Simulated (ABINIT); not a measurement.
# FeS2 (Marcasite): G0W0 on several meshes in ABINIT, part 2 of 2

How does the mesh move the gap of FeS2 (Marcasite)?

ABINIT 10.8.3; PBE and many-body steps on it, plane waves. Known limits of the many-body steps: not at the basis limit; no spin polarisation; d states lean on the start; coarse k mesh.

So far. Step 4 (4×2×4): The gap on the mesh goes from 0.83 eV to 0.57 eV, a correction of −0.26 eV. Step 5 (Empty states on the mesh, 2×2×2 mesh, 112 bands): On this mesh the gap is 0.923 eV.

The database entry behind the starting cell differs from later determinations by our own check (an axis about 0.6 % short against later determinations), so it need not match the best structure at ambient conditions.

## (7) 2×2×2

This step: G0W0 on PBE, plane waves, norm-conserving pseudopotentials.

Input file run.abi:

```
acell 3*1.0 Angstrom
rprim 
  4.440000000000 0.000000000000 0.000000000000
  0.000000000000 5.390000000000 0.000000000000
  0.000000000000 0.000000000000 3.370000000000
ntypat 2
znucl 26 16
natom 6
typat 1 1 2 2 2 2
xred 
  0.000000000000 0.000000000000 0.000000000000
  0.500000000000 0.500000000000 0.500000000000
  0.203000000000 0.375000000000 0.000000000000
  0.297000000000 0.875000000000 0.500000000000
  0.797000000000 0.625000000000 0.000000000000
  0.703000000000 0.125000000000 0.500000000000
pp_dirpath "pseudos"
pseudos "Fe.upf, S.upf"
ecut 41
ngkpt 2 2 2
nshiftk 1
shiftk 0 0 0
kptopt 1
chksymbreak 0
istwfk *1
occopt 1
irdwfk 1
optdriver 4
nband 102
gwcalctyp 0
ecutsigx 41
symsigma 1
nkptgw 3
kptgw 
  0.5000000000 0.0000000000 0.0000000000
  0.0000000000 0.5000000000 0.5000000000
  0.0000000000 0.0000000000 0.0000000000
bdgw 
  27 30
  27 30
  27 30
ecuteps 4.2
irdscr 1
ppmodel 1
indata_prefix "in"
outdata_prefix "out"
tmpdata_prefix "tmp"
```

The run is started by

```console
> OMP_NUM_THREADS=1 mpirun -n 8 abinit run.abi > log
```

Numbers of over 12 decimals in the logs are rounded to 6 here.

The program printed:

```text
.Version 10.8.3 of ABINIT. v10.8.2 released Aug 2026.

 Symmetries : space group Pn n m (# 58); Bravais oP (primitive ortho.)
[... echo of the input left out ...]
== DATASET  1 ==================================================================
-   mpi_nproc: 8, omp_nthreads: 1 (-1 if OMP is not activated)

--- !DatasetInfo
iteration_state: {dtset: 1, }
dimensions: {natom: 6, nkpt: 8, mband: 102, nsppol: 1, nspinor: 1, nspden: 1, mpw: 6852, }
cutoff_energies: {ecut:  41.0, pawecutdg:  -1.0, }
electrons: {nelect:   5.60000000E+01, charge:   0.00000000E+00, occopt:   1.00000000E+00, tsmear:   1.00000000E-02, }

 SIGMA: Calculation of the GW corrections

 Based on a program developped by R.W. Godby, V. Olevano, G. Onida, and L. Reining.
 Incorporated in ABINIT by V. Olevano, G.-M. Rignanese, and M. Torrent.
.Using double precision arithmetic ; gwpc =  8

[... cell and pseudopotentials left out ...]
--------------------------------------------------------------------------------

 ==== K-mesh for the wavefunctions ====
 Number of points in the irreducible wedge :     8
[... list of points left out ...]
 Together with  8 symmetry operations and time-reversal symmetry
 yields     8 points in the full Brillouin Zone.

 ==== Q-mesh for screening function ====
 Number of points in the irreducible wedge :     8
[... list of points left out ...]
 Together with  8 symmetry operations and time-reversal symmetry
 yields     8 points in the full Brillouin Zone.

 vcoul_init : cutoff-mode = AUXILIARY_FUNCTION
 q-points for optical limit:   1
     1)      0.000010    0.000020    0.000030
 setmesh: FFT mesh size selected  =    50x   60x   40
          total number of points  =       120000

 Number of electrons calculated from density =   56.0000; Expected =   56.0000
[...]
number of plane-waves for wavefunctions          6807
 number of bands                                   102
 number of q-points in IBZ                           8
 number of frequencies                               2
 number of real frequencies                          1
 number of imag frequencies                          1

 matrix elements of self-energy operator (all in [eV])

 Perturbative Calculation

--- !SelfEnergy_ee
iteration_state: {dtset: 1, }
kpoint     : [   0.500,    0.000,    0.000, ]
spin       : 1
KS_gap     :    1.870
QP_gap     :    2.149
Delta_QP_KS:    0.279
data: !SigmaeeData |
     Band     E0 <VxcDFT>   SigX SigC(E0)      Z dSigC/dE  Sig(E)    E-E0       E
       27   9.341 -22.730 -25.606   4.181   0.745  -0.342 -21.758   0.973  10.314
       28   9.341 -22.730 -25.606   4.181   0.745  -0.342 -21.758   0.973  10.314
       29  11.211 -21.892 -16.210  -4.013   0.750  -0.333 -20.640   1.252  12.463
[...]
--- !SelfEnergy_ee
iteration_state: {dtset: 1, }
kpoint     : [   0.000,    0.500,    0.500, ]
spin       : 1
KS_gap     :    1.171
QP_gap     :    1.552
Delta_QP_KS:    0.381
data: !SigmaeeData |
     Band     E0 <VxcDFT>   SigX SigC(E0)      Z dSigC/dE  Sig(E)    E-E0       E
[...]
--- !SelfEnergy_ee
iteration_state: {dtset: 1, }
kpoint     : [   0.000,    0.000,    0.000, ]
spin       : 1
KS_gap     :    1.658
QP_gap     :    1.007
Delta_QP_KS:   -0.651
data: !SigmaeeData |
     Band     E0 <VxcDFT>   SigX SigC(E0)      Z dSigC/dE  Sig(E)    E-E0       E
[...]
29  10.585 -13.279  -9.309  -3.200   0.792  -0.262 -12.669   0.610  11.195
       30  10.849 -26.678 -21.872  -2.654   0.729  -0.371 -25.109   1.569  12.418

== END DATASET(S) ==============================================================
================================================================================

 -outvars: echo values of variables after computation  --------
           etotal      0.0000000000E+00
            nband         102
             nkpt           8
          spgroup          58
 [... the other variables as echoed above ...]

 Calculation completed.
```

Elapsed: 6.6 s, on 8 MPI ranks of Intel Xeon Platinum 8488C (Sapphire Rapids), shared host; peak memory 1.8 GiB.

This step gave:

```
G0W0 gap on the points computed              : 0.843 eV
starting gap on the mesh                     : 0.9230 eV
k of the valence top                         : 0, 0.5, 0.5
k of the conduction bottom                   : 0, 0, 0
Z at the valence top                         : 0.714
Z at the conduction bottom                   : 0.792
least direct G0W0 gap on the computed points : 1.006 eV
```

Against G0W0 in ABINIT (4×2×4 mesh, 102 bands, screening to 114.3 eV, Godby-Needs plasmon pole), the gap moves by +0.271 eV.

## (8) Empty states on the mesh, 4×4×4 mesh, 112 bands

This step: DFT, PBE, plane waves, norm-conserving pseudopotentials.

Edit run.abi of step 7 so:

```diff
@@ -19,3 +19,3 @@
 ecut 41
-ngkpt 2 2 2
+ngkpt 4 4 4
 nshiftk 1
@@ -24,22 +24,10 @@
 chksymbreak 0
+iscf -2
+irdden 1
 istwfk *1
-occopt 1
-irdwfk 1
-optdriver 4
-nband 102
-gwcalctyp 0
-ecutsigx 41
-symsigma 1
-nkptgw 3
-kptgw 
-  0.5000000000 0.0000000000 0.0000000000
-  0.0000000000 0.5000000000 0.5000000000
-  0.0000000000 0.0000000000 0.0000000000
-bdgw 
-  27 30
-  27 30
-  27 30
-ecuteps 4.2
-irdscr 1
-ppmodel 1
+nband 112
+nbdbuf 10
+tolwfr 1e-09
+nstep 60
+prtvol 0
 indata_prefix "in"
```

The program printed:

```text
.Version 10.8.3 of ABINIT. v10.8.2 released Aug 2026.

 Symmetries : space group Pn n m (# 58); Bravais oP (primitive ortho.)
[... echo of the input left out ...]
== DATASET  1 ==================================================================
-   mpi_nproc: 8, omp_nthreads: 1 (-1 if OMP is not activated)

--- !DatasetInfo
iteration_state: {dtset: 1, }
dimensions: {natom: 6, nkpt: 27, mband: 112, nsppol: 1, nspinor: 1, nspden: 1, mpw: 6852, }
cutoff_energies: {ecut:  41.0, pawecutdg:  -1.0, }
[...]
1.85020    1.85322    1.87916    1.89932    1.90726    1.92738    1.92832    1.97670
   2.00155    2.01318    2.04405    2.04740    2.07193    2.07699    2.08760    2.10886
 prteigrs : prtvol=0 or 1, do not print more k-points.

== END DATASET(S) ==============================================================
================================================================================

 -outvars: echo values of variables after computation  --------
            nband         112
             nkpt          27
          spgroup          58
 [... the other variables as echoed above ...]

 Calculation completed.
```

It took 88 s on 8 MPI ranks; peak memory 0.97 GiB; 12 min of CPU time.

This step gave:

- gap: 0.8286 eV
- k of the valence top: 0.25, 0, 0.25
- k of the conduction bottom: 0, 0.5, 0.5
- least direct gap: 1.126 eV
- k points computed: 27
- lowest point of the top converged band, above the valence top: 41.85 eV

On this mesh the gap is 0.829 eV.

## (9) Screening, 4×4×4 mesh, 102 bands, screening to 114.3 eV

This step: RPA screening on PBE, plane waves, norm-conserving pseudopotentials.

Edit run.abi of step 8 so:

```diff
@@ -24,10 +24,11 @@
 chksymbreak 0
-iscf -2
-irdden 1
 istwfk *1
-nband 112
-nbdbuf 10
-tolwfr 1e-09
-nstep 60
-prtvol 0
+occopt 1
+irdwfk 1
+optdriver 3
+nband 102
+ecuteps 4.2
+inclvkb 2
+awtr 1
+symchi 1
 indata_prefix "in"
```

The program printed:

```text
.Version 10.8.3 of ABINIT. v10.8.2 released Aug 2026.

 Symmetries : space group Pn n m (# 58); Bravais oP (primitive ortho.)
[... echo of the input left out ...]
== DATASET  1 ==================================================================
-   mpi_nproc: 8, omp_nthreads: 1 (-1 if OMP is not activated)

--- !DatasetInfo
iteration_state: {dtset: 1, }
dimensions: {natom: 6, nkpt: 27, mband: 102, nsppol: 1, nspinor: 1, nspden: 1, mpw: 6852, }
cutoff_energies: {ecut:  41.0, pawecutdg:  -1.0, }
[...]
--------------------------------------------------------------------------------
[... chi0 elements left out ...]
 For q-point:  0.000010 0.000020 0.000030
  dielectric constant =  19.5660
  dielectric constant without local fields =  20.2450

  Average fulfillment of the sum rule on Im[epsilon] for q-point    1 :     44.74  [%]
[... wings left out ...]
  q-point number  2        q = ( 0.250000, 0.000000, 0.000000) [r.l.u.]
--------------------------------------------------------------------------------
[... chi0 elements left out ...]
  Average fulfillment of the sum rule on Im[epsilon] for q-point    2 :     55.15  [%]

 [... 25 further q-points ...]
```

Elapsed: 5.1 min, on 8 MPI ranks; peak memory 9.2 GiB.

This step gave:

```
ε∞ with local fields, on this mesh, along the program's q direction : 19.57
the same without local fields                                       : 20.25
plasma frequency                                                    : 30.94 eV
plane waves in the screening matrix                                 : 219
```

## (10) 4×4×4

This step: G0W0 on PBE, plane waves, norm-conserving pseudopotentials.

Edit run.abi of step 9 so:

```diff
@@ -27,8 +27,21 @@
 irdwfk 1
-optdriver 3
+optdriver 4
 nband 102
+gwcalctyp 0
+ecutsigx 41
+symsigma 1
+nkptgw 4
+kptgw 
+  0.2500000000 0.0000000000 0.2500000000
+  0.0000000000 0.5000000000 0.5000000000
+  0.2500000000 0.2500000000 0.2500000000
+  0.0000000000 0.0000000000 0.0000000000
+bdgw 
+  27 30
+  27 30
+  27 30
+  27 30
 ecuteps 4.2
-inclvkb 2
-awtr 1
-symchi 1
+irdscr 1
+ppmodel 1
 indata_prefix "in"
```

The program printed:

```text
.Version 10.8.3 of ABINIT. v10.8.2 released Aug 2026.

 Symmetries : space group Pn n m (# 58); Bravais oP (primitive ortho.)
[... echo of the input left out ...]
== DATASET  1 ==================================================================
-   mpi_nproc: 8, omp_nthreads: 1 (-1 if OMP is not activated)

--- !DatasetInfo
iteration_state: {dtset: 1, }
dimensions: {natom: 6, nkpt: 27, mband: 102, nsppol: 1, nspinor: 1, nspden: 1, mpw: 6852, }
cutoff_energies: {ecut:  41.0, pawecutdg:  -1.0, }
[...]
Band     E0 <VxcDFT>   SigX SigC(E0)      Z dSigC/dE  Sig(E)    E-E0       E
[...]
29  10.585 -13.299  -9.743  -3.059   0.788  -0.269 -12.907   0.392  10.977
       30  10.849 -26.700 -22.327  -2.521   0.724  -0.382 -25.360   1.340  12.189

== END DATASET(S) ==============================================================
================================================================================

 -outvars: echo values of variables after computation  --------
           etotal      0.0000000000E+00
            nband         102
             nkpt          27
          spgroup          58
 [... the other variables as echoed above ...]

 Calculation completed.
```

Wall time 28 s (8 MPI ranks); peak memory 4.4 GiB.

Numbers from this step:

```yaml
g0w0_gap_on_the_mesh: 0.5670 eV
starting_gap_on_the_mesh: 0.8286 eV
k_of_the_valence_top: 0.25, 0, 0.25
k_of_the_conduction_bottom: 0, 0, 0
least_direct_g0w0_gap_on_the_computed_points: 0.9670 eV
```

Against G0W0 in ABINIT (4×2×4 mesh, 102 bands, screening to 114.3 eV, Godby-Needs plasmon pole), the gap moves by −0.005 eV.

## (11) The runs together

Times are wall times on 8 MPI ranks of Intel Xeon Platinum 8488C (Sapphire Rapids), shared host, good to a factor of about two. A run's time includes the screening step that it read.

```
  run   mesh  bands  screening cutoff (eV)  DFT gap (eV)  gap on the mesh (eV)  direct (eV)  ε∞ used     time
4×2×4  4×2×4    102                  114.3         0.829                 0.572        0.981    19.40  2.4 min
2×2×2  2×2×2    102                  114.3         0.923                 0.843        1.006    18.06     35 s
4×4×4  4×4×4    102                  114.3         0.829                 0.567        0.967    19.57  5.5 min
```

## (12) Outcome

```yaml
4x2x4: 0.572 eV
2x2x2: 0.843 eV
4x4x4: 0.567 eV
known_limits: not at the basis limit; no spin polarisation; d states lean on the start; coarse k mesh
```

In words: 2×2×2: +0.271 eV against 4×2×4, +0.094 eV of it in the start. 4×4×4: −0.005 eV against 4×2×4. Bands and cutoff are finite, so the gap is not at the basis limit. The miss can reach some tenths of an eV and take either sign; the mesh is an error of its own. The 4×2×4 mesh is coarse for this cell, which bears on the long-range parts of exchange and screening. The runs have no spin polarisation. For a closed low-spin shell that is the natural state; where a d or f shell is open it is a constraint, and the gap is then not the crystal's own. With d states at the gap, one-shot GW leans hard on its start.

[Paths, hosts, dates, memory and timing lines, banners, echoed tables and standing remarks are left out of the program output.]

[Logs are printed without paths, hosts, clocks, repeated set-up lines and the standing remarks that a program may print on its own settings, such as how far it seeks lower states.]

[Runs of the session that timed out or met a known fault of the program may be left out.]

[Hosts, paths, dates, database ids (printed as entryN), source tags and the programs' standing remarks are cut or masked in the printed files.]

[G0W0 gaps are taken among the corrected bands and points alone; a level outside them can change the order at an edge.]

[Where the unnamed code stands beside ABINIT at settings called matched, ABINIT's density can come from a denser mesh and the files from another edition; pairs whose starting gaps differed by over 0.03 eV were left out, so agreement reads better than it is.]
